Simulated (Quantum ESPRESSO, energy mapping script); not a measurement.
# VOF2 monolayer: energy mapping under PBE+U (3.68 eV), QE, GBRV (strain in the plane to area × 0.95), part 2 of 2

Aim: the exchange couplings of VOF2 monolayer from the energies of a few collinear orders, and the ordering temperature that they give.

PBE with U = 3.68 eV on V d, ortho-atomic projectors; plane waves, U on orthogonalised atomic orbitals unless named otherwise, collinear spin, no spin–orbit coupling.

So far. Step 3 (Compensated +− start in cell A (8 atoms)): The run ends antiferromagnetic, 4.82 meV a magnetic atom above the parallel order of its cell, a difference that unlike orbital or electronic states can set, not exchange alone. Step 4 (Run 3 (parallel; cell B, 8 atoms)): The run ends ferromagnetic. For each magnetic atom its energy differs from the parallel run of the first cell by 0.01 meV, an error that one common reference would have brought in.

**5. Run 4 (compensated +−; cell B, 8 atoms)**

Level of this step: PBE with U = 3.68 eV on V d, ortho-atomic projectors, GBRV potentials (Quantum ESPRESSO).

This order reverses 0 of the 2 neighbours at 3.01 Å and 2 of the 2 neighbours at 3.64 Å, counted for an average magnetic atom.

Contents of pw.in:

```
&control
  calculation = 'scf'
  prefix = 'pw'
  outdir = './tmp/'
  pseudo_dir = './pseudo/'
  verbosity = 'low'
/
&system
  ibrav = 0
  nat = 8
  ntyp = 4
  ecutwfc = 45
  ecutrho = 360
  nbnd = 46
  occupations = 'smearing'
  smearing = 'fd'
  degauss = 0.00367493
  nspin = 2
  starting_magnetization(1) = 0.1538
  starting_magnetization(2) = -0.1538
/
&electrons
  conv_thr = 2.0e-08
  electron_maxstep = 120
  mixing_beta = 0.3
  mixing_mode = 'plain'
/
ATOMIC_SPECIES
  V1 50.9415 V.upf
  V2 50.9415 V.upf
  O 15.9990 O.upf
  F 18.9984 F.upf
CELL_PARAMETERS angstrom
  3.00701959 0.00000000 0.00000000
  0.00000000 7.27474608 0.00000000
  0.00000000 0.00000000 17.49512100
ATOMIC_POSITIONS crystal
  V1 0.48022100 0.23443200 0.50000000
  V2 0.48022100 0.73443200 0.50000000
  O 0.48022100 0.00912350 0.50000000
  O 0.48022100 0.50912350 0.50000000
  F 0.98022100 0.26136450 0.42869100
  F 0.98022100 0.76136450 0.42869100
  F 0.98022100 0.26136450 0.57130900
  F 0.98022100 0.76136450 0.57130900
K_POINTS automatic
  7 3 1 0 0 0
HUBBARD {ortho-atomic}
U V1-3d 3.68
U V2-3d 3.68
```

Command:

```
$ OMP_NUM_THREADS=1 mpirun -n 4 pw.x -nk 4 -in pw.in > pw.out
```

Output:

```text
[banner, memory and clock lines left out]
Program PWSCF v.7.5 starts
[...]
unit-cell volume          =    2582.6624 (a.u.)^3
     number of atoms/cell      =            8
[...]
number of electrons       =        66.00
     number of Kohn-Sham states=           46
     kinetic-energy cutoff     =      45.0000  Ry
     charge density cutoff     =     360.0000  Ry
[...]
The total energy is F=E-TS. E is the sum of the following terms:
     one-electron contribution =   -2873.92398532 Ry
     hartree contribution      =    1441.55119005 Ry
     xc contribution           =     -91.07411407 Ry
     ewald contribution        =     973.63391806 Ry
     Hubbard energy            =       0.42531519 Ry
     total magnetization       =    -0.00 Bohr mag/cell
     absolute magnetization    =     2.62 Bohr mag/cell
     convergence has been achieved in  15 iterations
[key lines of the parts left out:]
!    total energy              =    -549.38767610 Ry
the Fermi energy is    -3.8744 ev
```

Wall time 2 min (4 MPI ranks of Arm Neoverse V1, shared host); peak memory 2.2 GiB; 8 min of CPU time.

The run ends antiferromagnetic, 1.32 meV a magnetic atom above the parallel order of its cell, a difference that unlike orbital or electronic states can set, not exchange alone.

**6. Run 5 (parallel; cell C, 8 atoms)**

The parallel order again, as the reference for this cell.

This run holds the same structure in another cell (a 3.007 → 4.719 Å, γ 90.0 → 39.6°).

Contents of pw.in:

```
&control
  calculation = 'scf'
  prefix = 'pw'
  outdir = './tmp/'
  pseudo_dir = './pseudo/'
  verbosity = 'low'
/
&system
  ibrav = 0
  nat = 8
  ntyp = 3
  ecutwfc = 45
  ecutrho = 360
  nbnd = 48
  occupations = 'smearing'
  smearing = 'fd'
  degauss = 0.00367493
  nspin = 2
  starting_magnetization(1) = 0.1538
/
&electrons
  conv_thr = 2.0e-08
  electron_maxstep = 120
  mixing_beta = 0.3
  mixing_mode = 'plain'
/
ATOMIC_SPECIES
  V 50.9415 V.upf
  O 15.9990 O.upf
  F 18.9984 F.upf
CELL_PARAMETERS angstrom
  3.00701959 3.63737304 0.00000000
  0.00000000 7.27474608 0.00000000
  0.00000000 0.00000000 17.49512100
ATOMIC_POSITIONS crystal
  V 0.48022100 0.99432150 0.50000000
  V 0.48022100 0.49432150 0.50000000
  O 0.48022100 0.76901300 0.50000000
  O 0.48022100 0.26901300 0.50000000
  F 0.98022100 0.77125400 0.42869100
  F 0.98022100 0.27125400 0.42869100
  F 0.98022100 0.77125400 0.57130900
  F 0.98022100 0.27125400 0.57130900
K_POINTS automatic
  7 7 1 0 0 0
HUBBARD {ortho-atomic}
U V-3d 3.68
```

Output:

```text
[banner, memory and clock lines left out]
Program PWSCF v.7.5 starts
[...]
unit-cell volume          =    2582.6624 (a.u.)^3
     number of atoms/cell      =            8
[...]
number of electrons       =        66.00
     number of Kohn-Sham states=           48
     kinetic-energy cutoff     =      45.0000  Ry
     charge density cutoff     =     360.0000  Ry
[...]
The total energy is F=E-TS. E is the sum of the following terms:
     one-electron contribution =   -2873.93172805 Ry
     hartree contribution      =    1441.56037415 Ry
     xc contribution           =     -91.07580987 Ry
     ewald contribution        =     973.63391806 Ry
     Hubbard energy            =       0.42529675 Ry
     total magnetization       =     2.00 Bohr mag/cell
     absolute magnetization    =     2.68 Bohr mag/cell
     convergence has been achieved in  15 iterations
[key lines of the parts left out:]
!    total energy              =    -549.38794896 Ry
the Fermi energy is    -4.0948 ev
```

Run time: 4.8 min. Hardware: 4 MPI ranks; peak memory 2.5 GiB.

The run ends ferromagnetic. For each magnetic atom its energy differs from the parallel run of the first cell by -0.52 meV, an error that one common reference would have brought in.

**7. Order 6: compensated +−, cell C of 8 atoms**

This order reverses 2 of the 2 neighbours at 3.01 Å and 2 of the 2 neighbours at 3.64 Å, counted for an average magnetic atom.

Changes to pw.in since step 6:

```diff
@@ -10,6 +10,6 @@
   nat = 8
-  ntyp = 3
+  ntyp = 4
   ecutwfc = 45
   ecutrho = 360
-  nbnd = 48
+  nbnd = 46
   occupations = 'smearing'
@@ -19,2 +19,3 @@
   starting_magnetization(1) = 0.1538
+  starting_magnetization(2) = -0.1538
 /
@@ -27,3 +28,4 @@
 ATOMIC_SPECIES
-  V 50.9415 V.upf
+  V1 50.9415 V.upf
+  V2 50.9415 V.upf
   O 15.9990 O.upf
@@ -35,4 +37,4 @@
 ATOMIC_POSITIONS crystal
-  V 0.48022100 0.99432150 0.50000000
-  V 0.48022100 0.49432150 0.50000000
+  V1 0.48022100 0.99432150 0.50000000
+  V2 0.48022100 0.49432150 0.50000000
   O 0.48022100 0.76901300 0.50000000
@@ -46,2 +48,3 @@
 HUBBARD {ortho-atomic}
-U V-3d 3.68
+U V1-3d 3.68
+U V2-3d 3.68
```

Output:

```text
[banner, memory and clock lines left out]
Program PWSCF v.7.5 starts
[...]
unit-cell volume          =    2582.6624 (a.u.)^3
     number of atoms/cell      =            8
[...]
number of electrons       =        66.00
     number of Kohn-Sham states=           46
     kinetic-energy cutoff     =      45.0000  Ry
     charge density cutoff     =     360.0000  Ry
[...]
The total energy is F=E-TS. E is the sum of the following terms:
     one-electron contribution =   -2873.89821069 Ry
     hartree contribution      =    1441.52510253 Ry
     xc contribution           =     -91.07346707 Ry
     ewald contribution        =     973.63391806 Ry
     Hubbard energy            =       0.42544940 Ry
     total magnetization       =    -0.00 Bohr mag/cell
     absolute magnetization    =     2.62 Bohr mag/cell
     convergence has been achieved in  15 iterations
[key lines of the parts left out:]
!    total energy              =    -549.38720778 Ry
the Fermi energy is    -3.7598 ev
```

Elapsed: 4.7 min, on 4 MPI ranks; peak memory 2.5 GiB; 19 min of CPU time.

The run ends antiferromagnetic, 5.04 meV a magnetic atom above the parallel order of its cell, a difference that unlike orbital or electronic states can set, not exchange alone.

**8. From energies to couplings**

Each energy difference is a sum of couplings weighted by the pairs that the order reverses. A few near shells are fitted to the differences by least squares. Energies are those extrapolated to zero occupation width, not the free energies F.

Energies from the parallel order of the same cell:

| order | atoms | energy (meV a magnetic atom) | moments (μB) | moments kept as typed | opposed neighbours at 3.01, 3.64 Å |
| --- | --- | --- | --- | --- | --- |
| parallel in cell A | 8 | 0.00 | 0.76 | yes | 0, 0 |
| compensated +− in cell A | 8 | 4.82 | 0.75 | yes | 2, 0 |
| parallel in cell B | 8 | 0.00 | 0.76 | yes | 0, 0 |
| compensated +− in cell B | 8 | 1.32 | 0.76 | yes | 0, 2 |
| parallel in cell C | 8 | 0.00 | 0.76 | yes | 0, 0 |
| compensated +− in cell C | 8 | 5.04 | 0.75 | yes | 2, 2 |

Couplings from the energies, with E = −Σ J e·e over ordered pairs:

| pair | distance (Å) | neighbours | J (meV) |
| --- | --- | --- | --- |
| V–V | 3.01 | 2 | 1.11 |
| V–V | 3.64 | 2 | 0.240 |

**9. Summary of results**

| Property | Result |
| --- | --- |
| couplings | not to be trusted |

What this shows: The warning signs here (open shells started apart) can come from unlike orbital states, and these open shells were not started from one set of occupation matrices, so the fitted couplings are not taken as the crystal's.

[Logs and program files are shortened in this print: banners, set-up blocks, solver, clock and traceback lines can be left out without a mark of their own.]

[Logs are printed without paths, hosts, clocks, repeated set-up lines and the standing remarks that a program may print on its own settings, such as how far it seeks lower states.]

[Hosts, paths, dates, database ids (printed as entryN), source tags and the programs' standing remarks are cut or masked in the printed files.]

[Where a cell is said to come from a database of computed structures, the database is the Materials Project.]
